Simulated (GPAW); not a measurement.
# O K-edge XANES of LiTiO2 (R3m), part 2 of 3

How does the O K edge of LiTiO2 (R3m) move when the bonds are compressed or stretched?

GPAW 26.7.0; X-ray absorption from dipole matrix elements to empty bands, plane-wave PAW LDA.

So far. Step 2 (The field without a hole): The mesh shows no gap, so the system is treated as a metal and the core electron is put at the Fermi level (neutral cell).

### Step 4. Spectrum with XCH, O atom 2

The holes are 5.8 Å apart. In GPAW the data set carries the hole's charge, so charge=0 means a charged cell and charge=-1 a neutral one. The excited electron is kept in the cell, where it fills the lowest empty states and screens the hole. After the field has converged, empty bands are computed with the density fixed and the dipole matrix elements are summed.

The absorber has 3 Ti at 2.07 Å and 3 Li at 2.13 Å (octahedral, site symmetry 3m).

Contents of xas.py:

```python
import numpy as np
from ase import Atoms
from ase.parallel import parprint, paropen
from gpaw import GPAW, PW, FermiDirac, Mixer, MixerDif, setup_paths
from gpaw.test import gen
setup_paths.insert(0, '.')
gen('O', name='fch1s', xcname='LDA', corehole=(1, 0, 1), write_xml=True)
from gpaw.mpi import world
world.barrier()

atoms = Atoms('Ti4O8Li4',
    cell=[[-5.83485126, 0, 0],
     [2.91742563, -5.05312942, 0],
     [2.91742563, -1.68437647, 5.22609084]],
    scaled_positions=[[0.001256, 0.998744, 0.003768],
     [0.501256, 0.498744, 0.003768],
     [0.501256, 0.998744, 0.003768],
     [0.001256, 0.498744, 0.003768],
     [0.411449, 0.588551, 0.234347],
     [0.911449, 0.088551, 0.234347],
     [0.911449, 0.588551, 0.234347],
     [0.411449, 0.088551, 0.234347],
     [0.592647, 0.407353, 0.777941],
     [0.092647, 0.907353, 0.777941],
     [0.092647, 0.407353, 0.777941],
     [0.592647, 0.907353, 0.777941],
     [0.827982, 0.172018, 0.483946],
     [0.327982, 0.672018, 0.483946],
     [0.327982, 0.172018, 0.483946],
     [0.827982, 0.672018, 0.483946]],
    pbc=True)
atoms.calc = calc = GPAW(legacy_gpaw=True, mode=PW(500), xc='LDA', setups={4: 'fch1s'},
    kpts={'size': (4, 4, 4), 'gamma': True}, occupations=FermiDirac(0.1),
    charge=-1, mixer=Mixer(0.1, 5, 50), maxiter=150,
    convergence={'density': 0.0001}, txt='scf.txt')
energy = atoms.get_potential_energy() + calc.get_reference_energy()
ef = calc.get_fermi_level()
out = dict(energy=energy, fermi=ef, forces=atoms.get_forces().tolist())
parprint(f'all-electron energy {energy:.4f} eV, Fermi level {ef:.4f} eV')
ev = np.array([[calc.get_eigenvalues(k, s) for k in range(len(calc.get_ibz_k_points()))] for s in range(calc.get_number_of_spins())])
out['homo'], out['lumo'], out['counts'] = ev[ev < ef].max(), ev[ev > ef].min(), sorted(set((ev < ef).sum((0, 2)).tolist()))
out['filled'] = (ev[:, 0] < ef).sum(1).tolist()

from ase.units import Ha
from gpaw.xas import dipole_matrix_elements
nb = int(calc.get_number_of_electrons() / 2) + 115
top, nb = nb, nb + 8 + nb // 12
nscf = calc.fixed_density(kpts={'size': (5, 5, 5), 'gamma': True}, nbands=nb,
    convergence={'bands': top, 'eigenstates': 1e-5}, maxiter=60, txt='nscf.txt')
cell = atoms.cell.array
ops = [cell.T @ U.T @ np.linalg.inv(cell.T) for U in nscf.wfs.kd.symmetry.op_scc]
E = np.arange(-6, 34, 0.1)
fwhm = np.interp(E, [4, 25], [0.9, 3.5])
Y, X, zero, highest = 0, 0, 1e9, 1e9
for spin in range(nscf.get_number_of_spins()):
    wfs = nscf.wfs
    A = dipole_matrix_elements(wfs.setups[4])
    eps = np.zeros((wfs.kd.nibzkpts, nb))
    d = np.zeros((3, A.shape[1], wfs.kd.nibzkpts, nb), complex)
    for kpt in wfs.kpt_u:
        if kpt.s == spin and 4 in kpt.P_ani:
            eps[kpt.k] = kpt.eps_n * Ha
            d[:, :, kpt.k] = (kpt.weight * wfs.nspins / 2) ** 0.5 * np.inner(A, kpt.P_ani[4])
    world.sum(eps)
    world.sum(d)
    T = np.einsum('amkn,bmkn->abkn', d, d.conj()).real
    T = sum(np.einsum('ai,ijkn,bj->abkn', R, T, R) for R in ops) / len(ops)
    empty = eps > ef
    zero, highest = min(zero, eps[empty].min()), min(highest, eps[:, top - 1].min())
    lines = [(eps, T, empty)] if spin == 0 else lines + [(eps, T, empty)]
for eps, T, empty in lines:
    f = np.einsum('aakn->akn', T).reshape(3, -1)
    x = eps.ravel() - zero
    w = np.interp(x, E, fwhm) / 2.35482
    g = np.exp(-0.5 * ((E[:, None] - x) / w) ** 2) / (w * (2 * np.pi) ** 0.5)
    Y = Y + (f * empty.ravel()) @ g.T
    X = X + (f * ~empty.ravel()) @ g.T
out.update(E=E.round(2).tolist(), xas=Y.tolist(), xes=X.tolist(), zero=zero, valid=highest - zero, nk=len(eps), nb=nb)
for i in range(0, len(E), 10):
    parprint(f'{E[i]:7.2f}', *(f'{v:10.3e}' for v in Y[:, i]))
import json
with paropen('out.json', 'w') as f:
    json.dump(out, f)
```

On the command line:

```
$ OMP_NUM_THREADS=1 mpirun -n 2 gpaw python xas.py
```

Numbers of over 12 decimals in the logs are rounded to 6 here.

Log:

```text
Input parameters:
  charge: -1
  convergence: {density: 0.0001}
  kpts: {gamma: True,
         size: (4, 4, 4)}
  maxiter: 150
  mixer: {backend: pulay,
          beta: 0.1,
          method: separate,
          nmaxold: 5,
          weight: 50}
  mode: {ecut: 500.0,
         name: pw}
  occupations: {fixmagmom: False,
                name: fermi-dirac,
                width: 0.1}
  setups: {4: fch1s}

Initialize ...

[... PAW data sets ...]

Reference energy: -109166.829241  # eV

Spin-paired calculation

[... convergence settings ...]
Symmetries present (total): 2
  [... symmetry matrices ...]

64 k-points: 4 x 4 x 4 Monkhorst-Pack grid + [1/8,1/8,1/8]
24 k-points in the irreducible part of the Brillouin zone
       k-points in crystal coordinates                weights
   0:     0.00000000    0.00000000    0.00000000          1/64
   1:     0.00000000    0.00000000    0.25000000          2/64
   2:     0.00000000    0.00000000    0.50000000          1/64
   3:     0.00000000    0.25000000   -0.25000000          2/64
   4:     0.00000000    0.25000000    0.00000000          2/64
   5:     0.00000000    0.25000000    0.25000000          2/64
   6:     0.00000000    0.25000000    0.50000000          2/64
   7:     0.00000000    0.50000000    0.00000000          1/64
   8:     0.00000000    0.50000000    0.25000000          2/64
   9:     0.00000000    0.50000000    0.50000000          1/64
          ...
  23:     0.50000000    0.50000000    0.50000000          2/64

Wave functions: Plane wave expansion
  Cutoff energy: 500.000 eV
  Number of coefficients (min, max): 3890, 3949
  Pulay-stress correction: 0.000000 eV/Ang^3 (de/decut=0.000000)
  Using FFTW library
  Wavefunction extrapolation:
    Improved wavefunction reuse through dual PAW basis

Occupation numbers: Fermi-Dirac:
  width: 0.1000  # eV

Eigensolver
   Davidson(niter=2)

Densities:
  Coarse grid: 35*35*35 grid
  Fine grid: 70*70*70 grid
  Total Charge: 0.000000

Density mixing:
  Method: separate
  Backend: pulay
  Linear mixing parameter: 0.1
  old densities: 5
  Width of damping distribution: 1.1
  Damping of long wavelength oscillations: 50

[... Hamiltonian set-up ...]
Number of atoms: 16
Number of atomic orbitals: 100
Number of bands in calculation: 65
Number of valence electrons: 101
Bands to converge: occupied

... initialized

Initializing position-dependent things.

Density initialized from atomic densities
Creating initial wave functions:
  65 bands from LCAO basis set

                    O      O
              Li     Li
           O      O  O      O
               Li     Li
            O      O
                 Ti     Ti

                  Ti     Ti

Atomic positions and initial magnetic moments

Positions:
   0 Ti     2.917426   -5.053129    0.019692    ( 0.0000,  0.0000,  0.0000)
   1 Ti    -1.458713   -2.526565    0.019692    ( 0.0000,  0.0000,  0.0000)
   2 Ti    -0.000000   -5.053129    0.019692    ( 0.0000,  0.0000,  0.0000)
   3 Ti     1.458713   -2.526565    0.019692    ( 0.0000,  0.0000,  0.0000)
   4 O      0.000000   -3.368753    1.224719    ( 0.0000,  0.0000,  0.0000)
   5 O     -4.376138   -0.842188    1.224719    ( 0.0000,  0.0000,  0.0000)
   6 O     -2.917426   -3.368753    1.224719    ( 0.0000,  0.0000,  0.0000)
[...]
13 Li     1.458713   -4.210941    2.529146    ( 0.0000,  0.0000,  0.0000)
  14 Li     0.000000   -1.684376    2.529146    ( 0.0000,  0.0000,  0.0000)
  15 Li    -1.458713   -4.210941    2.529146    ( 0.0000,  0.0000,  0.0000)

Unit cell:
           periodic     x           y           z      points  spacing
  1. axis:    yes   -5.834851    0.000000    0.000000    35     0.1374
  2. axis:    yes    2.917426   -5.053129    0.000000    35     0.1374
  3. axis:    yes    2.917426   -1.684376    5.226091    35     0.1493

  Lengths:   5.834851   5.834851   6.217759
  Angles:   62.017065 117.982936 120.000000

Effective grid spacing dv^(1/3) = 0.1532

iter:   1  -153.014095
iter:   2  -146.263960   -0.62  -1.05
iter:   3  -141.652369   -0.13  -1.16
iter:   4  -141.090399   -1.02  -1.29
iter:   5  -140.982759   -1.71  -1.40
iter:   6  -140.831474   -1.10  -1.45
iter:   7  -140.701014   -1.58  -1.76
iter:   8  -140.522377   -2.28  -1.74
iter:   9  -140.444089   -2.27  -2.11
iter:  10  -140.434102   -3.19  -2.44
iter:  11  -140.434323c  -3.68  -2.75
iter:  12  -140.432907c  -3.70  -2.93
iter:  13  -140.433395c  -4.30  -3.30
iter:  14  -140.433225c  -5.28  -3.55
iter:  15  -140.433112c  -5.40  -3.65
iter:  16  -140.433219c  -5.86  -3.70
iter:  17  -140.433198c  -6.25  -3.78
iter:  18  -140.433127c  -6.02  -4.03c
iter:  19  -140.433136c  -6.87  -4.19c
iter:  20  -140.433135c  -7.09  -4.31c
iter:  21  -140.433143c  -7.44c -4.62c

Converged after 21 iterations.

Dipole moment: (-4.507339, 2.602312, -2.655100) |e|*Ang

Energy contributions relative to reference atoms: (reference = -109166.829241)

Kinetic:       +109.929117
Potential:     -119.515636
External:        +0.000000
XC:            -130.718841
Entropy (-ST):   -0.174722
Local:           -0.040423
SIC:             +0.000000
--------------------------
Free energy:   -140.520504
Extrapolated:  -140.433143

Showing only first 2 kpts
 Kpt  Band  Eigenvalues  Occupancy
  0    48      6.89831    1.99991
  0    49      6.96087    1.99982
  0    50      6.96092    1.99982
  0    51      8.23338    0.06537

  1    48      6.85986    1.99994
  1    49      7.00128    1.99974
  1    50      7.00133    1.99974
[...]
Fermi level: 7.89462

No gap
No difference between direct/indirect transitions

Forces in eV/Ang:
  0 Ti    0.00000    0.00000   -0.15970
  1 Ti   -1.18097    0.68188   -1.13676
  2 Ti    0.00000   -1.36365   -1.13675
  3 Ti    1.18097    0.68188   -1.13676
  4 O     0.00000   -0.00006    1.75482
  5 O    -0.04098    0.02362    0.04935
  6 O     0.00000   -0.04726    0.04930
[...]
13 Li    0.45728   -0.26402    0.36991
 14 Li    0.00000    0.52802    0.36989
 15 Li   -0.45728   -0.26402    0.36991
Scalar-relativistic atomic LDA calculation for O (Oxygen, Z=8)
Core hole in 1s state (1s occupation: 1.0)
300 radial gridpoints.
|------------------------------------------------|
|------------------------------------------------|
[... the atom generator's iteration count ...]

Energy contributions:
-------------------------
Kinetic:      +54.046737
XC:            -5.876031
Potential:   -102.458324
-------------------------
Total:        -54.287618

state      eigenvalue         ekin         rmax
-----------------------------------------------
1s^1.0 :   -21.731873    30.611423        0.127
2s^2.0 :    -1.594915     4.066245        0.801
2p^4.0 :    -1.067100     3.825706        0.682
-----------------------------------------------
(units: Bohr and Hartree)

Generating PAW setup
Kinetic energy of the core from tauc = 30.636371
Cutoffs:
rc(s)=1.300
rc(p)=1.130
rc(d)=1.170
rc(vbar)=1.300
rc(comp)=1.260
rc(nct)=1.300

Kinetic energy of the core states: 30.611423
Charge: 1.0
Core electrons: 1.0
Valence electrons: 6.0
Pseudo-core charge: 0.000198
Shape function alpha=6.299
Pseudo-electron charge 5.280306
state    eigenvalue         norm
--------------------------------
2s(2) :    -1.594915     1.065643
*s    :    -0.594915
2p(4) :    -1.067100     0.787205
*p    :    -0.067100
*d    :     0.000000
--------------------------------

Diagonalizing with gridspacing h=0.050

state   all-electron     PAW
-------------------------------
2s:      -1.594915    -1.596334
2p:      -1.067100    -1.073375
*d:                   -0.060686
*f:                   -0.013559
-------------------------------
<dir> UserWarning: Initial realspace grid (32,32,35) inconsistent with symmetries.
  warnings.warn(
<dir> UserWarning: Using symmetrized grid: (35,35,35).

  warnings.warn('Using symmetrized grid: ({},{},{}).\n'.format(*N_c))
<dir> UserWarning: Initial realspace grid (32,32,35) inconsistent with symmetries.
  warnings.warn(
<dir> UserWarning: Using symmetrized grid: (35,35,35).

  warnings.warn('Using symmetrized grid: ({},{},{}).\n'.format(*N_c))
all-electron energy -109307.2624 eV, Fermi level 7.8946 eV
[...]
31.00  1.205e-04  1.205e-04  8.050e-05
  32.00  1.070e-04  1.070e-04  8.126e-05
  33.00  8.427e-05  8.427e-05  8.135e-05
```

Elapsed: 11 min, on 2 MPI ranks of Arm Neoverse V1, shared host; peak memory 0.74 GiB.

The O K spectrum, O atom 2, excited-electron core hole (neutral cell) (energy from the lowest empty level; intensity scaled to a mean of 1 over the first 20 eV; polarised curves are means over the symmetry-equivalent atoms):

| E (eV) | isotropic | ε ⊥ c | ε ∥ c |
| --- | --- | --- | --- |
| -2.0 | 0.00 | 0.00 | 0.00 |
| -1.5 | 0.00 | 0.00 | 0.00 |
| -1.0 | 0.01 | 0.00 | 0.01 |
| -0.5 | 0.11 | 0.10 | 0.13 |
| 0.0 | 0.55 | 0.49 | 0.68 |
| 0.5 | 1.03 | 0.94 | 1.23 |
| 1.0 | 1.13 | 1.17 | 1.05 |
| 1.5 | 1.08 | 1.33 | 0.57 |
| 2.0 | 1.01 | 1.27 | 0.49 |
| 2.5 | 1.61 | 1.81 | 1.19 |
| 3.0 | 1.91 | 2.06 | 1.63 |
| 3.5 | 0.99 | 0.99 | 1.00 |
| 4.0 | 0.58 | 0.52 | 0.69 |
| 4.5 | 1.07 | 0.95 | 1.31 |
| 5.0 | 1.65 | 1.53 | 1.89 |
| 5.5 | 1.29 | 1.22 | 1.43 |
| 6.0 | 0.71 | 0.68 | 0.78 |
| 6.5 | 0.74 | 0.76 | 0.71 |
| 7.0 | 1.12 | 1.21 | 0.95 |
| 7.5 | 1.43 | 1.57 | 1.16 |
| 8.0 | 1.41 | 1.45 | 1.33 |
| 8.5 | 1.31 | 1.19 | 1.54 |
| 9.0 | 1.35 | 1.22 | 1.63 |
| 9.5 | 1.46 | 1.41 | 1.58 |
| 10.0 | 1.65 | 1.59 | 1.77 |
| 10.5 | 1.92 | 1.78 | 2.20 |
| 11.0 | 2.06 | 1.91 | 2.37 |
| 11.5 | 1.93 | 1.89 | 1.99 |
| 12.0 | 1.63 | 1.74 | 1.42 |
| 12.5 | 1.32 | 1.47 | 1.03 |
| 13.0 | 1.00 | 1.08 | 0.82 |
| 13.5 | 0.67 | 0.68 | 0.66 |
| 14.0 | 0.43 | 0.38 | 0.53 |
| 14.5 | 0.28 | 0.22 | 0.41 |
| 15.0 | 0.22 | 0.16 | 0.33 |
| 15.5 | 0.20 | 0.17 | 0.27 |
| 16.0 | 0.23 | 0.23 | 0.25 |
| 16.5 | 0.30 | 0.32 | 0.27 |
| 17.0 | 0.38 | 0.42 | 0.31 |
| 17.5 | 0.45 | 0.50 | 0.35 |
| 18.0 | 0.47 | 0.52 | 0.37 |
| 18.5 | 0.46 | 0.51 | 0.37 |
| 19.0 | 0.44 | 0.48 | 0.35 |
| 19.5 | 0.42 | 0.47 | 0.33 |
| 20.0 | 0.43 | 0.48 | 0.32 |
| 20.5 | 0.45 | 0.51 | 0.33 |
| 21.0 | 0.48 | 0.54 | 0.37 |
| 21.5 | 0.51 | 0.56 | 0.42 |
| 22.0 | 0.54 | 0.56 | 0.50 |
| 22.5 | 0.56 | 0.55 | 0.58 |
| 23.0 | 0.57 | 0.53 | 0.66 |
| 23.5 | 0.58 | 0.51 | 0.72 |
| 24.0 | 0.58 | 0.49 | 0.78 |
| 24.5 | 0.59 | 0.47 | 0.82 |
| 25.0 | 0.59 | 0.47 | 0.85 |
| 25.5 | 0.61 | 0.48 | 0.86 |
| 26.0 | 0.64 | 0.52 | 0.87 |
| 26.5 | 0.68 | 0.59 | 0.87 |
| 27.0 | 0.76 | 0.70 | 0.89 |
| 27.5 | 0.88 | 0.86 | 0.92 |
| 28.0 | 1.03 | 1.06 | 0.97 |
| 28.5 | 1.21 | 1.29 | 1.03 |
| 29.0 | 1.38 | 1.52 | 1.11 |
| 29.5 | 1.54 | 1.72 | 1.18 |
| 30.0 | 1.65 | 1.85 | 1.23 |
| 30.5 | 1.70 | 1.92 | 1.26 |
| 31.0 | 1.70 | 1.91 | 1.27 |
| 31.5 | 1.64 | 1.83 | 1.28 |
| 32.0 | 1.56 | 1.69 | 1.29 |

Main maxima below 24 eV (height): 0.9 eV (1.14), 2.9 eV (1.99), 5.1 eV (1.66), 7.7 eV (1.46), 11.0 eV (2.06) and 18.0 eV (0.47). A K edge sees empty p states; the first features are O p mixed into the empty d states of the Ti neighbours, and the broad ones above probably into the cations' higher empty bands.

The total-energy difference is 535.02 eV. One term is added: -8.83 eV, since the hole is spin-paired here and a spin-polarised one costs that much less in the free atom (computed apart). The photon energy is then 526.19 eV. The functional leaves an error in such absolute values: in the free atom LDA prices this hole 4.1 eV below PBE (computed apart), and PBE is itself good to a few eV.

### Step 5. Reference energy of the supercell

The cell changes for the next run, so it gets a reference energy of its own.

The cell differs from the one that the last finished run ended in (a 5.835 → 5.716 Å, b 5.835 → 5.716 Å, c 6.218 → 6.091 Å).

Contents of scf.py:

```python
import numpy as np
from ase import Atoms
from ase.parallel import parprint, paropen
from gpaw import GPAW, PW, FermiDirac, Mixer, MixerDif, setup_paths
from gpaw.test import gen
setup_paths.insert(0, '.')
gen('O', name='nch1s', xcname='LDA', corehole=(1, 0, 0), write_xml=True)
from gpaw.mpi import world
world.barrier()

atoms = Atoms('Ti4O8Li4',
    cell=[[-5.71573924, 0, 0],
     [2.85786962, -4.94997538, 0],
     [2.85786962, -1.64999179, 5.11940599]],
    scaled_positions=[[0.001256, 0.998744, 0.003768],
     [0.501256, 0.498744, 0.003768],
     [0.501256, 0.998744, 0.003768],
     [0.001256, 0.498744, 0.003768],
     [0.411449, 0.588551, 0.234347],
     [0.911449, 0.088551, 0.234347],
     [0.911449, 0.588551, 0.234347],
     [0.411449, 0.088551, 0.234347],
     [0.592647, 0.407353, 0.777941],
     [0.092647, 0.907353, 0.777941],
     [0.092647, 0.407353, 0.777941],
     [0.592647, 0.907353, 0.777941],
     [0.827982, 0.172018, 0.483946],
     [0.327982, 0.672018, 0.483946],
     [0.327982, 0.172018, 0.483946],
     [0.827982, 0.672018, 0.483946]],
    pbc=True)
atoms.calc = calc = GPAW(legacy_gpaw=True, mode=PW(500), xc='LDA', setups={4: 'nch1s'},
    kpts={'size': (4, 4, 4), 'gamma': True}, occupations=FermiDirac(0.1),
    charge=0, mixer=Mixer(0.1, 5, 50), maxiter=150,
    convergence={'density': 0.0001}, txt='scf.txt')
energy = atoms.get_potential_energy() + calc.get_reference_energy()
ef = calc.get_fermi_level()
out = dict(energy=energy, fermi=ef, forces=atoms.get_forces().tolist())
parprint(f'all-electron energy {energy:.4f} eV, Fermi level {ef:.4f} eV')
ev = np.array([[calc.get_eigenvalues(k, s) for k in range(len(calc.get_ibz_k_points()))] for s in range(calc.get_number_of_spins())])
out['homo'], out['lumo'], out['counts'] = ev[ev < ef].max(), ev[ev > ef].min(), sorted(set((ev < ef).sum((0, 2)).tolist()))
out['filled'] = (ev[:, 0] < ef).sum(1).tolist()
import json
with paropen('out.json', 'w') as f:
    json.dump(out, f)
```

On the command line:

```
$ OMP_NUM_THREADS=1 mpirun -n 2 gpaw python scf.py
```

Log:

```text
Input parameters:
  convergence: {density: 0.0001}
  kpts: {gamma: True,
         size: (4, 4, 4)}
  maxiter: 150
  mixer: {backend: pulay,
          beta: 0.1,
          method: separate,
          nmaxold: 5,
          weight: 50}
  mode: {ecut: 500.0,
         name: pw}
  occupations: {fixmagmom: False,
                name: fermi-dirac,
                width: 0.1}
  setups: {4: nch1s}

Initialize ...

[...]
<dir> UserWarning: Initial realspace grid (30,30,32) inconsistent with symmetries.
  warnings.warn(
<dir> UserWarning: Using symmetrized grid: (32,32,32).

  warnings.warn('Using symmetrized grid: ({},{},{}).\n'.format(*N_c))
<dir> UserWarning: Initial realspace grid (30,30,32) inconsistent with symmetries.
  warnings.warn(
<dir> UserWarning: Using symmetrized grid: (32,32,32).

  warnings.warn('Using symmetrized grid: ({},{},{}).\n'.format(*N_c))
all-electron energy -109842.6366 eV, Fermi level 8.2473 eV
[key lines of the parts left out:]
Converged after 20 iterations.
Dipole moment: (-4.298634, 2.481816, -2.201483) |e|*Ang
Free energy:   -125.236967
Fermi level: 8.24725
```

Wall time 1.8 min (2 MPI ranks); peak memory 0.36 GiB; 3.7 min of CPU time.

Reference energy: -109842.637 eV with the cores included.

(Continued in part 3 of 3.)

[Banner, clock and machine lines of the logs are left out without a mark of their own.]

[Logs are printed without paths, hosts, clocks, repeated set-up lines and the standing remarks that a program may print on its own settings, such as how far it seeks lower states.]

[Hosts, paths, dates, database ids (printed as entryN), source tags and the programs' standing remarks are cut or masked in the printed files.]

[Lists of maxima count a maximum above −3 eV only where it reaches 4 % of the highest in the window and stands out from its surroundings by 2 % of it (1.5 % where it reaches 55 %); shoulders and weaker maxima are passed over, and of the rest the first, up to two pre-edge ones and the few strongest are named.]
